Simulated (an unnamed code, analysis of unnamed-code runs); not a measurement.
# Al3GaN4 (Pm), nudged elastic band: V_N hop (3.1 Å) (q = 0), part 2 of 3

Wanted: path and barrier of a jump of N in Al3GaN4 (Pm) at charge 0. The case: V_N hop (3.1 Å), in a cell of 96 host atoms with 1 N taken out.

unnamed code; plane-wave PAW DFT, PBEsol; nudged elastic band between two relaxed defect structures.

So far: The starting structure; Relaxation of the start point, charge 0.

**3. Relaxation of the end point, charge 0**

Level of this step: plane-wave PAW DFT, PBEsol; relaxation of all atoms of a defect supercell (unnamed code).

The end point is relaxed in the same cell and settings, so that the two energies compare. Atoms more than 3.2 Å from the middle of the hop start where the first relaxation left them, the nearer ones on or close to their ideal places, with small random displacements.

Contents of q0_M1.end/input.yaml:

```yaml
crystal:
  lattice:
    - [10.08692303, 0.0, 0.00025291]
    - [0.0, 9.39015873, 0.0]
    - [-0.00644803, 0.0, 10.83602103]
  atoms:
    - { symbol: Al, position: [0.24979736, 0.16652531, 0.08448392] }
    - { symbol: Al, position: [0.00043949, 0.16695177, 0.41712268] }
    - { symbol: Al, position: [0.00028555, 7.686e-05, 0.16571487] }
    - { symbol: Ga, position: [0.24939883, 5.943e-05, 0.33365845] }
    - { symbol: "N", position: [0.05531613, 8.178e-05, 0.33306222] }
    - { symbol: "N", position: [0.06102161, 0.16652391, 0.08323094] }
    - { symbol: "N", position: [0.31246603, 0.16631973, 0.42116291] }
    - { symbol: "N", position: [0.3115493, 6.869e-05, 0.16406714] }
    - { symbol: Al, position: [0.24828031, 0.16593182, 0.58416278] }
    - { symbol: Al, position: [-0.00052575, 0.16653179, 0.91716768] }
    - { symbol: Al, position: [-0.00202233, 5.697e-05, 0.66543948] }
    - { symbol: Ga, position: [0.24836523, 2.898e-05, 0.83343314] }
    - { symbol: "N", position: [0.05430013, 6.019e-05, 0.83258498] }
    - { symbol: "N", position: [0.05910222, 0.16663692, 0.58356391] }
    - { symbol: "N", position: [0.3115538, 0.16655206, 0.92082627] }
    - { symbol: "N", position: [0.31039455, 6.643e-05, 0.66360983] }
    - { symbol: Al, position: [0.25003351, 0.50003142, 0.08431293] }
    - { symbol: Al, position: [0.00474752, 0.50008003, 0.4156991] }
    - { symbol: Al, position: [0.00130378, 0.33332816, 0.16572155] }
    - { symbol: Ga, position: [0.25288381, 0.33376952, 0.33437886] }
    - { symbol: "N", position: [0.05872062, 0.33282743, 0.3327494] }
    - { symbol: "N", position: [0.0612914, 0.50006464, 0.08336604] }
    - { symbol: "N", position: [0.31943552, 0.50011195, 0.42326919] }
    - { symbol: "N", position: [0.3118559, 0.33346644, 0.1636227] }
    - { symbol: Al, position: [0.25140565, 0.50007498, 0.58551779] }
    - { symbol: Al, position: [-0.00071465, 0.50008293, 0.91756045] }
    - { symbol: Al, position: [-0.00081902, 0.33442203, 0.66490253] }
    - { symbol: Ga, position: [0.2473728, 0.33313775, 0.83459644] }
    - { symbol: "N", position: [0.05344031, 0.33352886, 0.83280806] }
    - { symbol: "N", position: [0.06195024, 0.50008329, 0.5826914] }
    - { symbol: "N", position: [0.31148505, 0.50010002, 0.92062065] }
    - { symbol: "N", position: [0.30743373, 0.33155341, 0.66465643] }
    - { symbol: Al, position: [0.24978279, 0.83355554, 0.084521] }
    - { symbol: Al, position: [0.00050252, 0.8332402, 0.41714128] }
    - { symbol: Al, position: [0.00131118, 0.66680212, 0.16575099] }
    - { symbol: Ga, position: [0.25289846, 0.66633415, 0.33438162] }
    - { symbol: "N", position: [0.05874381, 0.66731372, 0.33277205] }
    - { symbol: "N", position: [0.06100496, 0.83359126, 0.08324838] }
    - { symbol: "N", position: [0.31244196, 0.83390106, 0.42113973] }
    - { symbol: "N", position: [0.31185735, 0.66662013, 0.16363707] }
    - { symbol: Al, position: [0.24829952, 0.83420771, 0.58416879] }
    - { symbol: Al, position: [-0.00053051, 0.833613, 0.91718226] }
    - { symbol: Al, position: [-0.00081999, 0.66576094, 0.66489454] }
    - { symbol: Ga, position: [0.24733401, 0.66696606, 0.8346249] }
    - { symbol: "N", position: [0.0534087, 0.6666059, 0.83281281] }
    - { symbol: "N", position: [0.05917637, 0.83349731, 0.58357621] }
    - { symbol: "N", position: [0.31150995, 0.83364157, 0.92086424] }
    - { symbol: "N", position: [0.31159519, 0.66666667, 0.66314769] }
    - { symbol: Al, position: [0.74993755, 0.1665013, 0.08298989] }
    - { symbol: Al, position: [0.50014984, 0.16760406, 0.41881684] }
    - { symbol: Al, position: [0.50053588, 0.00010923, 0.16778121] }
    - { symbol: Ga, position: [0.74964802, 5.142e-05, 0.33311539] }
    - { symbol: "N", position: [0.5555114, 0.00015125, 0.3355241] }
    - { symbol: "N", position: [0.56103098, 0.16580436, 0.08427695] }
    - { symbol: "N", position: [0.81241386, 0.16699509, 0.41991817] }
    - { symbol: "N", position: [0.81138944, 7.302e-05, 0.16294301] }
    - { symbol: Al, position: [0.74790357, 0.1682717, 0.58316938] }
    - { symbol: Al, position: [0.49954217, 0.16555003, 0.91866943] }
    - { symbol: Al, position: [0.49903117, 7.289e-05, 0.66651577] }
    - { symbol: Ga, position: [0.74826568, 3.49e-06, 0.83258559] }
    - { symbol: "N", position: [0.55430536, 7.771e-05, 0.83337055] }
    - { symbol: "N", position: [0.55882032, 0.1717532, 0.58587639] }
    - { symbol: "N", position: [0.81185126, 0.16656019, 0.9191395] }
    - { symbol: "N", position: [0.80861114, 3.057e-05, 0.66209834] }
    - { symbol: Al, position: [0.75016376, 0.50004376, 0.08334439] }
    - { symbol: Al, position: [0.51006255, 0.4999744, 0.41748863] }
    - { symbol: Al, position: [0.5005762, 0.33316764, 0.16503125] }
    - { symbol: Ga, position: [0.75077574, 0.33281378, 0.33157527] }
    - { symbol: "N", position: [0.55658002, 0.33161045, 0.33162342] }
    - { symbol: "N", position: [0.56120985, 0.50008792, 0.08379381] }
    - { symbol: "N", position: [0.81897764, 0.50005788, 0.41376025] }
    - { symbol: "N", position: [0.81234828, 0.33291903, 0.1618554] }
    - { symbol: Al, position: [0.75011431, 0.5, 0.58366544] }
    - { symbol: Al, position: [0.50045971, 0.5, 0.91740264] }
    - { symbol: Al, position: [0.50054365, 0.33333333, 0.66584605] }
    - { symbol: Ga, position: [0.74922326, 0.33382004, 0.83263839] }
    - { symbol: "N", position: [0.55558724, 0.33333333, 0.83316332] }
    - { symbol: "N", position: [0.81188755, 0.50009697, 0.91976146] }
    - { symbol: "N", position: [0.808464, 0.33609141, 0.66132971] }
    - { symbol: Al, position: [0.74995217, 0.83358532, 0.08304581] }
    - { symbol: Al, position: [0.50009087, 0.83264587, 0.41871792] }
    - { symbol: Al, position: [0.50059011, 0.66695583, 0.16513726] }
    - { symbol: Ga, position: [0.75082291, 0.66724225, 0.33162581] }
    - { symbol: "N", position: [0.55663126, 0.66850453, 0.33180844] }
    - { symbol: "N", position: [0.56105127, 0.83439531, 0.08448585] }
    - { symbol: "N", position: [0.81246693, 0.83324794, 0.41993114] }
    - { symbol: "N", position: [0.81234689, 0.66717566, 0.16189656] }
    - { symbol: Al, position: [0.74787464, 0.83182883, 0.58311871] }
    - { symbol: Al, position: [0.49950847, 0.83471622, 0.91880468] }
    - { symbol: Al, position: [0.50054365, 0.66666667, 0.66584605] }
    - { symbol: Ga, position: [0.74970977, 0.66666667, 0.83310103] }
    - { symbol: "N", position: [0.561293, 0.5, 0.583587] }
    - { symbol: "N", position: [0.56122767, 0.83333333, 0.58357752] }
    - { symbol: "N", position: [0.81186462, 0.83357509, 0.91917994] }
    - { symbol: "N", position: [0.81159519, 0.66666667, 0.66314769] }
basis:
  ecutwfc: 420
  xc_grid: 2
hamiltonian:
  xc: pbesol
kpoints:
  mp_grid: { grid: [1, 1, 1], shift: [0.25, 0.25, 0.25] }
magnetization:
  spin_polarized: true
  initial_magnetization: 1
  spin_locking: { lock_magnetization: hard }
scf:
  occupations: { method: fixed }
  max_iter: 150
output:
  forces: true
relax:
  f_tol: 0.02
  max_steps: 70
  random_displacement: { amplitude: 0.01, seed: 6975 }
```

Launch:

```bash
$ dft run input.yaml --threads 32 --pin off --max-ram 84787MiB --backend cuda --events-out ev --progress --plain --runs-dir out --max-vram 78GiB
```

What it wrote:

```text
[...]
Crystal: 95 atoms, lattice volume = 1026.364 Å³
Basis set: ecut = 420 eV, 20007 PW (Γ), exchange–correlation on 144×128×150 points (8 copies of the dense FFT grid, shifted against one another)
Bands: 345, of which v1, the nominal top of the filled ones, is band 250 counted from 1 (249 counted from 0)
[...]
k-points: 1
[...]
SCF 1 converged in 9 iterations: F = -81703.859113 eV  dr2 = 1.11e-6
[...]
relax step   1: F+E_penalty+E_count = -81703.85911318 eV  Δ(F+E_penalty+E_count) = +0.000e0 eV  max|allowed force component| = 1.308e0 eV/Å  Δτ_max = 0.0000 Å  (9 SCF iters, dr2 threshold 1.00e-5 eV,  [...]
[...]
relax step   9: F+E_penalty+E_count = -81704.27219424 eV  Δ(F+E_penalty+E_count) = +1.235e-1 eV  max|allowed force component| = 7.362e-1 eV/Å  Δτ_max = 0.1482 Å  (8 SCF iters, dr2 threshold 6.35e-6 eV [...]
[...]
relax step  15: F+E_penalty+E_count = -81704.40844040 eV  Δ(F+E_penalty+E_count) = -3.230e-4 eV  max|allowed force component| = 1.165e-2 eV/Å  Δτ_max = 0.0059 Å  (8 SCF iters, accepted)
[...]
```

It took 11 s on 1 × NVIDIA GB200 with 32 threads of Arm Neoverse V2, shared host; peak memory 1.5 GiB.

The steps of the relaxation:

| step | energy less that of the first step (eV) | largest force component (eV/Å) |
| --- | --- | --- |
| 1 | 0.0000 | 1.3084 |
| 3 | -0.5168 | 0.0770 |
| 5 | -0.5234 | 0.0653 |
| 7 | -0.5294 | 0.0799 |
| 9 | -0.4131 | 0.7362 |
| 11 | -0.5478 | 0.0359 |
| 13 | -0.5490 | 0.0202 |
| 15 | -0.5493 | 0.0117 |

Relaxation step 9 was tried and not accepted.

The atoms that moved most (Å, from the sites as typed, ahead of the random displacement):

| atom | dx | dy | dz | length |
| --- | --- | --- | --- | --- |
| Ga91 | -0.093 | 0.098 | 0.052 | 0.145 |
| N94 | 0.075 | 0.068 | 0.050 | 0.113 |
| N71 | -0.072 | 0.005 | 0.075 | 0.104 |
| Al66 | -0.102 | -0.004 | -0.009 | 0.103 |
| Al89 | 0.094 | -0.029 | -0.025 | 0.101 |
| Al90 | -0.052 | -0.066 | 0.023 | 0.087 |
| N47 | 0.077 | -0.031 | -0.022 | 0.086 |
| Al74 | -0.051 | -0.009 | -0.067 | 0.085 |

Neighbours of N92 at the end:

| atom | distance (Å) |
| --- | --- |
| Al90 | 1.896 |
| Al75 | 1.901 |
| Al66 | 1.904 |
| Al73 | 1.905 |
| N23 | 3.073 |
| N71 | 3.077 |
| N79 | 3.081 |
| N32 | 3.093 |
| N95 | 3.100 |
| N93 | 3.104 |
| N62 | 3.122 |
| N48 | 3.125 |
| N77 | 3.125 |
| N69 | 3.131 |
| N84 | 3.135 |

Numbers from this step:

```
free energy                                                                                       : -81704.4084 eV
total moment                                                                                      : 1 μB
integral of the absolute spin density                                                             : 1.076 μB
spin contamination                                                                                : 0.003065
r.m.s. move of the farther half of the atoms                                                      : 0.01629 Å
largest move from the ideal geometry of this structure, a common shift of the far atoms taken out : 0.1459 Å
```

The relaxation gained 0.549 eV and ended with a largest force component of 0.012 eV/Å. The end lies 0.640 eV below the start.

**4. Nudged elastic band, charge 0**

5 movable images are laid between the ends on a pair-potential path, which keeps atoms from colliding in the first guess. Each image feels the true force across the path and a spring force along it. The highest image is set to climb to the top of the path.

This step: plane-wave PAW DFT, PBEsol; nudged elastic band between two relaxed defect structures.

Contents of q0_M1.neb/input.yaml:

```yaml
crystal:
  lattice:
    - [10.08692303, 0.0, 0.00025291]
    - [0.0, 9.39015873, 0.0]
    - [-0.00644803, 0.0, 10.83602103]
  atoms:
    - { symbol: Al, position: [0.24999024, 0.16666165, 0.08426323] }
    - { symbol: Al, position: [0.00063237, 0.1670881, 0.41690199] }
    - { symbol: Al, position: [0.00047843, 0.0002132, 0.16549419] }
    - { symbol: Ga, position: [0.24959171, 0.00019577, 0.33343777] }
    - { symbol: "N", position: [0.05550901, 0.00021812, 0.33284154] }
    - { symbol: "N", position: [0.06121449, 0.16666025, 0.08301025] }
    - { symbol: "N", position: [0.31265891, 0.16645607, 0.42094223] }
    - { symbol: "N", position: [0.31174218, 0.00020503, 0.16384645] }
    - { symbol: Al, position: [0.24847319, 0.16606816, 0.5839421] }
    - { symbol: Al, position: [-0.00033287, 0.16666813, 0.916947] }
    - { symbol: Al, position: [-0.00182945, 0.00019331, 0.66521879] }
    - { symbol: Ga, position: [0.24855811, 0.00016532, 0.83321245] }
    - { symbol: "N", position: [0.05449301, 0.00019653, 0.83236429] }
    - { symbol: "N", position: [0.0592951, 0.16677325, 0.58334323] }
    - { symbol: "N", position: [0.31174668, 0.1666884, 0.92060559] }
    - { symbol: "N", position: [0.31058743, 0.00020276, 0.66338914] }
    - { symbol: Al, position: [0.25022639, 0.50016776, 0.08409225] }
    - { symbol: Al, position: [0.0049404, 0.50021637, 0.41547841] }
    - { symbol: Al, position: [0.00149666, 0.3334645, 0.16550086] }
    - { symbol: Ga, position: [0.25307669, 0.33390586, 0.33415818] }
    - { symbol: "N", position: [0.0589135, 0.33296377, 0.33252871] }
    - { symbol: "N", position: [0.06148428, 0.50020098, 0.08314535] }
    - { symbol: "N", position: [0.3196284, 0.50024828, 0.4230485] }
    - { symbol: "N", position: [0.31204878, 0.33360278, 0.16340201] }
    - { symbol: Al, position: [0.25159854, 0.50021132, 0.58529711] }
    - { symbol: Al, position: [-0.00052177, 0.50021927, 0.91733976] }
    - { symbol: Al, position: [-0.00062614, 0.33455836, 0.66468184] }
    - { symbol: Ga, position: [0.24756568, 0.33327409, 0.83437575] }
    - { symbol: "N", position: [0.05363319, 0.3336652, 0.83258737] }
    - { symbol: "N", position: [0.06214312, 0.50021962, 0.58247071] }
    - { symbol: "N", position: [0.31167793, 0.50023635, 0.92039996] }
    - { symbol: "N", position: [0.30762661, 0.33168975, 0.66443574] }
    - { symbol: Al, position: [0.24997567, 0.83369188, 0.08430032] }
    - { symbol: Al, position: [0.0006954, 0.83337654, 0.4169206] }
    - { symbol: Al, position: [0.00150406, 0.66693846, 0.16553031] }
    - { symbol: Ga, position: [0.25309135, 0.66647049, 0.33416094] }
    - { symbol: "N", position: [0.05893669, 0.66745006, 0.33255136] }
    - { symbol: "N", position: [0.06119784, 0.83372759, 0.0830277] }
    - { symbol: "N", position: [0.31263484, 0.8340374, 0.42091904] }
    - { symbol: "N", position: [0.31205023, 0.66675647, 0.16341638] }
    - { symbol: Al, position: [0.2484924, 0.83434404, 0.5839481] }
    - { symbol: Al, position: [-0.00033763, 0.83374934, 0.91696158] }
    - { symbol: Al, position: [-0.00062711, 0.66589728, 0.66467386] }
    - { symbol: Ga, position: [0.24752689, 0.66710239, 0.83440421] }
    - { symbol: "N", position: [0.05360158, 0.66674224, 0.83259213] }
    - { symbol: "N", position: [0.05936925, 0.83363364, 0.58335552] }
    - { symbol: "N", position: [0.31170283, 0.8337779, 0.92064355] }
    - { symbol: "N", position: [0.30760604, 0.66875689, 0.66445928] }
    - { symbol: Al, position: [0.75013043, 0.16663764, 0.0827692] }
    - { symbol: Al, position: [0.50034272, 0.1677404, 0.41859615] }
    - { symbol: Al, position: [0.50072876, 0.00024556, 0.16756052] }
    - { symbol: Ga, position: [0.7498409, 0.00018776, 0.3328947] }
    - { symbol: "N", position: [0.55570428, 0.00028759, 0.33530341] }
    - { symbol: "N", position: [0.56122386, 0.1659407, 0.08405627] }
    - { symbol: "N", position: [0.81260674, 0.16713143, 0.41969748] }
    - { symbol: "N", position: [0.81158232, 0.00020936, 0.16272232] }
    - { symbol: Al, position: [0.74809645, 0.16840804, 0.5829487] }
    - { symbol: Al, position: [0.49973505, 0.16568637, 0.91844874] }
    - { symbol: Al, position: [0.49922405, 0.00020922, 0.66629508] }
    - { symbol: Ga, position: [0.74845856, 0.00013983, 0.83236491] }
    - { symbol: "N", position: [0.55449824, 0.00021405, 0.83314986] }
    - { symbol: "N", position: [0.5590132, 0.17188954, 0.58565571] }
[... 2 lines left out ...]
    - { symbol: Al, position: [0.75035664, 0.50018009, 0.08312371] }
    - { symbol: Al, position: [0.51025543, 0.50011074, 0.41726795] }
    - { symbol: Al, position: [0.50076909, 0.33330398, 0.16481057] }
    - { symbol: Ga, position: [0.75096862, 0.33295012, 0.33135458] }
[... 4 lines left out ...]
    - { symbol: Al, position: [0.74852238, 0.50013901, 0.57390356] }
    - { symbol: Al, position: [0.49986733, 0.50026108, 0.91722045] }
    - { symbol: Al, position: [0.49596049, 0.34092498, 0.67142098] }
    - { symbol: Ga, position: [0.74941614, 0.33395638, 0.83241771] }
[... 6 lines left out ...]
    - { symbol: Ga, position: [0.75101579, 0.66737859, 0.33140512] }
[... 7 lines left out ...]
    - { symbol: Ga, position: [0.74938781, 0.66638617, 0.83239042] }
[... 4 lines left out ...]
basis:
  ecutwfc: 420
  xc_grid: 2
hamiltonian:
  xc: pbesol
kpoints:
  mp_grid: { grid: [1, 1, 1], shift: [0.25, 0.25, 0.25] }
magnetization:
  spin_polarized: true
  initial_magnetization: 1
  spin_locking: { lock_magnetization: hard }
scf:
  occupations: { method: fixed }
  max_iter: 150
output:
  forces: true
neb:
  images: 5
  f_tol: 0.04
  climbing: true
  initial_path: idpp
  max_iterations: 45
  order_check: false
  final_atoms:
[... 3 lines left out ...]
    - { symbol: Ga, position: [0.24955971, -0.00063058, 0.33230458] }
[... 7 lines left out ...]
    - { symbol: Ga, position: [0.25252483, -0.00170802, 0.83238791] }
[... 7 lines left out ...]
    - { symbol: Ga, position: [0.2491494, 0.33268276, 0.3323577] }
[... 7 lines left out ...]
    - { symbol: Ga, position: [0.24772526, 0.33134834, 0.83220943] }
[... 7 lines left out ...]
    - { symbol: Ga, position: [0.24917569, 0.6663264, 0.33284244] }
[... 7 lines left out ...]
    - { symbol: Ga, position: [0.25105568, 0.66468431, 0.83189951] }
[... 7 lines left out ...]
    - { symbol: Ga, position: [0.74961436, 0.00012486, 0.33395126] }
[... 7 lines left out ...]
    - { symbol: Ga, position: [0.7517764, 0.00165971, 0.83339985] }
[... 7 lines left out ...]
    - { symbol: Ga, position: [0.74934746, 0.33391919, 0.3327152] }
[... 5 lines left out ...]
    - { symbol: Al, position: [0.49544415, 0.49886253, 0.9108802] }
    - { symbol: Al, position: [0.49976851, 0.3325253, 0.66538496] }
    - { symbol: Ga, position: [0.7505102, 0.33568215, 0.83298422] }
[... 3 lines left out ...]
    - { symbol: Al, position: [0.75229694, 0.83483476, 0.0843246] }
    - { symbol: Al, position: [0.50006886, 0.83148955, 0.4183292] }
    - { symbol: Al, position: [0.50056734, 0.66624364, 0.16477755] }
    - { symbol: Ga, position: [0.74948998, 0.66680845, 0.33314379] }
    - { symbol: "N", position: [0.55527063, 0.66587066, 0.33232066] }
    - { symbol: "N", position: [0.56283739, 0.83302431, 0.08368907] }
    - { symbol: "N", position: [0.8112088, 0.83324413, 0.42134646] }
    - { symbol: "N", position: [0.81175761, 0.66743531, 0.16329095] }
    - { symbol: Al, position: [0.74922477, 0.83199237, 0.58576447] }
    - { symbol: Al, position: [0.50877275, 0.83144163, 0.91619533] }
    - { symbol: Al, position: [0.49541727, 0.65949632, 0.66763816] }
    - { symbol: Ga, position: [0.74046062, 0.67697602, 0.83758494] }
    - { symbol: "N", position: [0.56144048, 0.49808974, 0.58239018] }
    - { symbol: "N", position: [0.55957576, 0.82864328, 0.58682104] }
    - { symbol: "N", position: [0.81933538, 0.84064377, 0.92348044] }
    - { symbol: "N", position: [0.81014226, 0.66651308, 0.66591917] }
```

What it wrote:

```text
Warning: neb: disabling space-group detection — the band's intermediate images generally break the endpoint symmetry, so the full k-mesh is solved, and no spatial operation symmetrises the density, ex [...]
[...]
Crystal: 95 atoms, lattice volume = 1026.364 Å³
Basis set: ecut = 420 eV, 20007 PW (Γ), exchange–correlation on 144×128×150 points (8 copies of the dense FFT grid, shifted against one another)
[...]
SCF iter   1: F=—  HF=-81755.222073 eV  |F-HF|=—  |Δ(HF+E_count)|=         —  Δρ=6.08e-2 (↑6.01e-2 ↓6.08e-2)  dr2=1.67e2  dr2_m=6.40e-2  M=1.000 μB ∫|m|=1.019 μB  β_m=0.30  ethr=3.10e-3  ⟨swp⟩=5.0  Hψ [...]
[...]
spin=Collinear: Resta preconditioning applied to the charge; magnetization (m = ρ↑ − ρ↓) channel mixes plain (no charge-response kernel on spin).
SCF iter   2: F=—  HF=-81717.437165 eV  |F-HF|=—  |Δ(HF+E_count)|=    3.78e1  Δρ=3.20e-2 (↑3.15e-2 ↓3.20e-2)  dr2=4.38e1  dr2_m=3.62e-2  M=1.000 μB ∫|m|=1.023 μB  β_m=0.44  ethr=3.10e-3  ⟨swp⟩=3.0  Hψ [...]
[...]
SCF iter  11: F=-81703.768568 eV  HF=-81703.768568 eV  |F-HF|=6.61e-9  |Δ(HF+E_count)|=   4.36e-8  Δρ=7.93e-7 (↑7.93e-7 ↓7.83e-7)  dr2=2.09e-8  dr2_m=2.22e-11  M=1.000 μB ∫|m|=1.081 μB  ethr=2.00e-11  [...]
SCF 1 converged in 11 iterations: F = -81703.768568 eV  dr2 = 2.09e-8
[...]
SCF 11 converged in 11 iterations: F = -81701.248959 eV  dr2 = 8.85e-10
[...]
SCF 50 converged in 8 iterations: F = -81701.239769 eV  dr2 = 4.93e-9
[...]
SCF 56 converged in 11 iterations: F = -81704.408440 eV  dr2 = 4.36e-9
[...]
```

The job ended after 27 s (1 × NVIDIA GB200 with 32 threads; peak memory 2.8 GiB).

Images along the path:

| image | path (Å) | energy (eV) | N92: x, y, z (Å) |
| --- | --- | --- | --- |
| 0 | 0.000 | 0.0000 | 5.604, 6.278, 9.067 |
| 1 | 0.712 | 0.3010 | 5.628, 6.037, 8.800 |
| 2 | 1.425 | 2.1900 | 5.787, 5.518, 8.401 |
| 3 | 2.137 | 2.5290 | 5.877, 5.060, 7.910 |
| 4 | 2.833 | 1.8160 | 5.886, 4.806, 7.314 |
| 5 | 3.528 | 0.2970 | 5.738, 4.755, 6.743 |
| 6 | 4.224 | -0.6390 | 5.659, 4.677, 6.311 |

Numbers from this step:

```yaml
free_energy: -81701.2398 eV
total_moment: 1 μB
integral_of_the_absolute_spin_density: 1.107 μB
spin_contamination: 0.005699
barrier_forward: 2.529 eV
barrier_backward: 3.169 eV
end_less_start: -0.6399 eV
hop_length: 3.188 Å
```

Track of the atom that was set to move:

| image | x (Å) | y (Å) | z (Å) | nearest neighbour | distance (Å) |
| --- | --- | --- | --- | --- | --- |
| 0 | 5.604 | 6.278 | 9.067 | Al | 1.884 |
| 1 | 5.628 | 6.037 | 8.8 | Al | 1.882 |
| 2 | 5.787 | 5.518 | 8.401 | Al | 1.824 |
| 3 | 5.877 | 5.06 | 7.91 | Al | 1.809 |
| 4 | 5.886 | 4.806 | 7.314 | Al | 1.787 |
| 5 | 5.738 | 4.755 | 6.743 | Al | 1.825 |
| 6 | 5.659 | 4.677 | 6.311 | Al | 1.896 |

The band met its tolerance of 0.04 eV/Å after 10 iterations, with image 3 on top (the start counts as 0). N92, which moves farthest between the ends, has 3 Al at 1.88 Å and 1 Ga at 1.95 Å nearest at the start and 2 Al at 1.81 to 2.08 Å at the top.

(Continued in part 3 of 3.)

[Logs are printed without paths, hosts, clocks, repeated set-up lines and the standing remarks that a program may print on its own settings, such as how far it seeks lower states.]

[Hosts, paths, dates, database ids (printed as entryN), source tags and the programs' standing remarks are cut or masked in the printed files.]
